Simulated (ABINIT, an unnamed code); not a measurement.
# A GW chain in ABINIT: MgTe (Fm-3m)

Aim: the G0W0 gap of MgTe (Fm-3m) on LDA, step by step.

Program: ABINIT 10.8.3. Level of theory: LDA and many-body steps on it, plane waves. Results are calculated unless marked as measured.

## (1) The structure

It takes space group Fm-3m (No. 225, cubic). Conventional cell: a = 5.945 Å, b = 5.945 Å, c = 5.945 Å, α = 90.00°, β = 90.00°, γ = 90.00°. Nearest to Mg lie 6 Te at 2.97 Å. Nearest to Te lie 6 Mg at 2.97 Å. Farther neighbours and most contacts between anions are not listed.

Coordinates:

```cif
data_structure
_symmetry_space_group_name_H-M 'Fm-3m'
_symmetry_Int_Tables_number 225
_cell_length_a 5.9448
_cell_length_b 5.9448
_cell_length_c 5.9448
_cell_angle_alpha 90.000
_cell_angle_beta 90.000
_cell_angle_gamma 90.000
_cell_volume 210.09
loop_
_atom_site_label
_atom_site_type_symbol
_atom_site_symmetry_multiplicity
_atom_site_Wyckoff_symbol
_atom_site_fract_x
_atom_site_fract_y
_atom_site_fract_z
_atom_site_occupancy
Mg1 Mg 4 a 0.00000 0.00000 0.00000 1
Te1 Te 4 b 0.50000 0.00000 0.00000 1
```

The cell and positions are those that the Materials Project relaxed with its own functionals (PBE, PBE+U or r2SCAN), kept fixed. This is not the form that MgTe usually takes at ambient conditions. Spin-orbit coupling is left out unless a step names it.

## (2) Ground state

This step: ABINIT 10.8.3; DFT, LDA, plane waves, norm-conserving pseudopotentials.

The ground-state density comes first.

The input, run.abi:

```
acell 3*1.0 Angstrom
rprim 
  -0.000000000000 2.972395220000 2.972395220000
  2.972395220000 -0.000000000000 2.972395220000
  2.972395220000 2.972395220000 -0.000000000000
ntypat 2
znucl 12 52
natom 2
typat 1 2
xred 
  0.000000000000 0.000000000000 0.000000000000
  0.500000000000 0.500000000000 0.500000000000
pp_dirpath "pseudos"
pseudos "Mg.upf, Te.upf"
ecut 38
ngkpt 6 6 6
nshiftk 1
shiftk 0 0 0
kptopt 1
chksymbreak 0
nband 18
occopt 1
tolvrs 1e-10
nstep 60
prtwf 0
optforces 0
optstress 0
indata_prefix "in"
outdata_prefix "out"
tmpdata_prefix "tmp"
```

Launch:

```sh
$ OMP_NUM_THREADS=1 mpirun -n 4 abinit run.abi > log
```

Numbers of over 12 decimals in the logs are rounded to 6 here.

What it wrote:

```text
.Version 10.8.3 of ABINIT. v10.8.2 released Aug 2026.

 Symmetries : space group Fm -3 m (#225); Bravais cF (face-center cubic)
================================================================================
 Values of the parameters that define the memory need of the present run
     intxc =       0    ionmov =       0      iscf =       7    lmnmax =       6
     lnmax =       6     mgfft =      48  mpssoang =       3    mqgrid =    3001
     natom =       2  nloc_mem =       1    nspden =       1   nspinor =       1
    nsppol =       1      nsym =      48    n1xccc =    2501    ntypat =       2
    occopt =       1   xclevel =       1
-    mband =          18        mffmem =           1         mkmem =           4
       mpw =        3984          nfft =      110592          nkpt =          16
================================================================================
  Rough estimation (10% accuracy) of disk space for files :
================================================================================

--------------------------------------------------------------------------------
------------- Echo of variables that govern the present computation ------------
--------------------------------------------------------------------------------
 -outvars: echo values of preprocessed input variables --------
            acell      1.8897261259E+00  1.8897261259E+00  1.8897261259E+00 Bohr

      chksymbreak           0
             ecut      3.80000000E+01 Hartree
-          fftalg         312

              ixc       -1012
              kpt      0.00000000E+00  0.00000000E+00  0.00000000E+00
                       1.66666667E-01  0.00000000E+00  0.00000000E+00
                       3.33333333E-01  0.00000000E+00  0.00000000E+00
                       5.00000000E-01  0.00000000E+00  0.00000000E+00
                       1.66666667E-01  1.66666667E-01  0.00000000E+00
                       3.33333333E-01  1.66666667E-01  0.00000000E+00
                       5.00000000E-01  1.66666667E-01  0.00000000E+00
                      -3.33333333E-01  1.66666667E-01  0.00000000E+00
                      -1.66666667E-01  1.66666667E-01  0.00000000E+00
   [... 5 further rows ...]
                      -3.33333333E-01  3.33333333E-01  1.66666667E-01
                      -3.33333333E-01  5.00000000E-01  1.66666667E-01
         kptrlatt        6    0    0      0    6    0      0    0    6
          kptrlen      4.76619350E+01
P           mkmem           4
            natom           2
            nband          18
            ngfft          48      48      48
             nkpt          16
            nstep          60
             nsym          48
           ntypat           2
              occ      2.000000  2.000000  2.000000  2.000000  2.000000  2.000000
                       2.000000  2.000000  2.000000  2.000000  2.000000  2.000000
                       2.000000  0.000000  0.000000  0.000000  0.000000  0.000000
        optforces           0
        optstress           0
            prtwf           0
            rprim     -0.0000000000E+00  2.9723952200E+00  2.9723952200E+00
[...]
spgroup         225

           tolvrs      1.00000000E-10

             xred      0.0000000000E+00  0.0000000000E+00  0.0000000000E+00
[...]
znucl       12.00000   52.00000

================================================================================

 chkinp: Checking input parameters for consistency.

================================================================================
== DATASET  1 ==================================================================
-   mpi_nproc: 4, omp_nthreads: 1 (-1 if OMP is not activated)

--- !DatasetInfo
iteration_state: {dtset: 1, }
dimensions: {natom: 2, nkpt: 16, mband: 18, nsppol: 1, nspinor: 1, nspden: 1, mpw: 3984, }
cutoff_energies: {ecut:  38.0, pawecutdg:  -1.0, }
electrons: {nelect:   2.60000000E+01, charge:   0.00000000E+00, occopt:   1.00000000E+00, tsmear:   1.00000000E-02, }

 Real(R)+Recip(G) space primitive vectors, cartesian coordinates (Bohr,Bohr^-1):
 R(1)=  0.0000000  5.6170129  5.6170129  G(1)= -0.0890153  0.0890153  0.0890153
 R(2)=  5.6170129  0.0000000  5.6170129  G(2)=  0.0890153 -0.0890153  0.0890153
 R(3)=  5.6170129  5.6170129  0.0000000  G(3)=  0.0890153  0.0890153 -0.0890153
 Unit cell volume ucvol=  3.5444288E+02 bohr^3
 Angles (23,13,12)=  6.00000000E+01  6.00000000E+01  6.00000000E+01 degrees

 getcut: wavevector=  0.0000  0.0000  0.0000  ngfft=  48  48  48
         ecut(hartree)=     38.000   => boxcut(ratio)=   2.17753

--- Pseudopotential description ------------------------------------------------
- Mg Generated using ONCVPSP code by D. R. Hamann
- 12.00000  10.00000  180309                  znucl, zion, pspdat
12 -1012 1 -1 1510                            pspcod,pspxc,lmax,lloc,mmax
     nproj     2     2     0
  pspatm : epsatm=    9.23542517
         --- l  ekb(1:nproj) -->
[...]
pspatm: atomic psp has been read  and splines computed

- Te Generated using ONCVPSP code by D. R. Hamann
- 52.00000  16.00000  180309                  znucl, zion, pspdat
12 -1012 2 -1 1278                            pspcod,pspxc,lmax,lloc,mmax
     nproj     2     2     2
  pspatm : epsatm=   36.15519577
         --- l  ekb(1:nproj) -->
[...]
2   -5.964186   -1.845108
 pspatm: atomic psp has been read  and splines computed

   1.18015614E+03                                ecore*ucvol(ha*bohr**3)
--------------------------------------------------------------------------------

_setup2: Arith. and geom. avg. npw (full set) are    3965.190    3965.158

================================================================================

--- !BeginCycle
iteration_state: {dtset: 1, }
solver: {iscf: 7, nstep: 60, nline: 4, wfoptalg: 0, }
tolerances: {tolvrs: 1.00E-10, }

     iter   Etot(hartree)      deltaE(h)  residm     vres2
 ETOT  1  -163.90546057027    -1.639E+02 1.697E-01 1.043E+02
 ETOT  2  -163.97248635502    -6.703E-02 2.084E-02 3.456E+00
 ETOT  3  -163.97281869490    -3.323E-04 1.066E-03 1.868E-01
 ETOT  4  -163.97283301961    -1.432E-05 8.813E-04 1.468E-02
 ETOT  5  -163.97283374803    -7.284E-07 2.184E-04 2.256E-04
 ETOT  6  -163.97283377571    -2.768E-08 4.253E-05 1.056E-05
 ETOT  7  -163.97283377779    -2.078E-09 9.117E-05 2.496E-07
 ETOT  8  -163.97283377781    -2.058E-11 1.457E-05 3.565E-09
 ETOT  9  -163.97283377780     4.491E-12 3.948E-05 3.098E-11

 At SCF step    9       vres2   =  3.10E-11 < tolvrs=  1.00E-10 =>converged.

--- !ResultsGS
iteration_state: {dtset: 1, }
comment   : Summary of ground state results
lattice_vectors:
- [ -0.0000000,   5.6170129,   5.6170129, ]
- [  5.6170129,  -0.0000000,   5.6170129, ]
- [  5.6170129,   5.6170129,  -0.0000000, ]
lattice_lengths: [   7.94366,    7.94366,    7.94366, ]
lattice_angles: [ 60.000,  60.000,  60.000, ] # degrees, (23, 13, 12)
lattice_volume:   3.5444288E+02
convergence: {deltae:  4.491E-12, res2:  3.098E-11, residm:  3.948E-05, diffor:  0.000E+00, }
etotal    :  -1.63972834E+02
entropy   :   0.00000000E+00
fermie    :   1.50921774E-01
cartesian_stress_tensor: null
pressure_GPa: null
xred      :
- [  0.0000E+00,   0.0000E+00,   0.0000E+00, Mg]
- [  5.0000E-01,   5.0000E-01,   5.0000E-01, Te]
cartesian_forces: null
force_length_stats: {min: null, max: null, mean: null, }

 Integrated electronic density in atomic spheres:
 ------------------------------------------------
 Atom  Sphere_radius  Integrated_density
    1        2.00000          8.24642151
    2        2.00000         12.01293157
================================================================================

 ----iterations are completed or convergence reached----

 Mean square residual over all n,k,spin=   25.852E-08; max=  39.482E-06
 reduced coordinates (array xred) for    2 atoms
       0.000000000000      0.000000000000      0.000000000000
       0.500000000000      0.500000000000      0.500000000000
 rms dE/dt=  0.0000E+00; max dE/dt=  0.0000E+00; dE/dt below (all hartree)
    1       0.000000000000      0.000000000000      0.000000000000
    2       0.000000000000      0.000000000000      0.000000000000

 cartesian coordinates (angstrom) at end:
    1      0.000000     0.000000     0.000000
    2      2.972395     2.972395     2.972395
 length scales=  1.889726125908  1.889726125908  1.889726125908 bohr
              =  1.000000000000  1.000000000000  1.000000000000 angstroms
 prteigrs : about to open file out_EIG
 Fermi (or HOMO) energy (hartree) =   0.15092   Average Vxc (hartree)=  -0.36227
 Eigenvalues (hartree) for nkpt=  16  k points:
 kpt#   1, nband= 18, wtk=  0.00463, kpt=  0.0000  0.0000  0.0000 (reduced coord)
  -2.62117   -1.42322   -1.42322   -1.42322   -1.15973   -1.15973   -1.15931   -1.15931
  -1.15931   -0.27130    0.15092    0.15092    0.15092    0.22424    0.37401    0.37401
   0.37401    0.45761
 prteigrs : prtvol=0 or 1, do not print more k-points.

--- !EnergyTerms
iteration_state     : {dtset: 1, }
comment             : Components of total free energy in Hartree
kinetic             :  9.04904578700905E+01
hartree             :  4.69064237681525E+01
xc                  : -3.19762886996642E+01
Ewald energy        : -8.81663196914942E+01
psp_core            :  3.32960880637186E+00
local_psp           : -1.37604056402978E+02
non_local_psp       : -4.69526594282827E+01
total_energy        : -1.63972833777804E+02
total_energy_eV     : -4.46192811377587E+03
band_energy         : -2.54242031927809E+01

== END DATASET(S) ==============================================================
================================================================================

 -outvars: echo values of variables after computation  --------
           etotal     -1.6397283378E+02
            nband          18
             nkpt          16
          spgroup         225
 [... the other variables as echoed above ...]

 Calculation completed.
```

Wall time 9.7 s (4 MPI ranks of Intel Xeon Platinum 8488C (Sapphire Rapids), shared host); peak memory 0.39 GiB.

Numbers from this step:

| Quantity | Value |
| --- | --- |
| total energy | -4461.9281 eV |
| gap | 0.3532 eV |
| k of the valence top | 0, 0, 0 |
| k of the conduction bottom | 0.5, 0.5, 0 |
| least direct gap | 1.995 eV |

The gap is indirect, with the least direct gap 1.64 eV higher.

[end of part 1 of 3]

[Paths, hosts, dates, memory and timing lines, banners, echoed tables and standing remarks are left out of the program output.]

[Logs are printed without paths, hosts, clocks, repeated set-up lines and the standing remarks that a program may print on its own settings, such as how far it seeks lower states.]

[Runs of the session that timed out or met a known fault of the program may be left out.]

[Hosts, paths, dates, database ids (printed as entryN), source tags and the programs' standing remarks are cut or masked in the printed files.]

[G0W0 gaps are taken among the corrected bands and points alone; a level outside them can change the order at an edge.]

[Where the unnamed code stands beside ABINIT at settings called matched, ABINIT's density can come from a denser mesh and the files from another edition; pairs whose starting gaps differed by over 0.03 eV were left out, so agreement reads better than it is.]
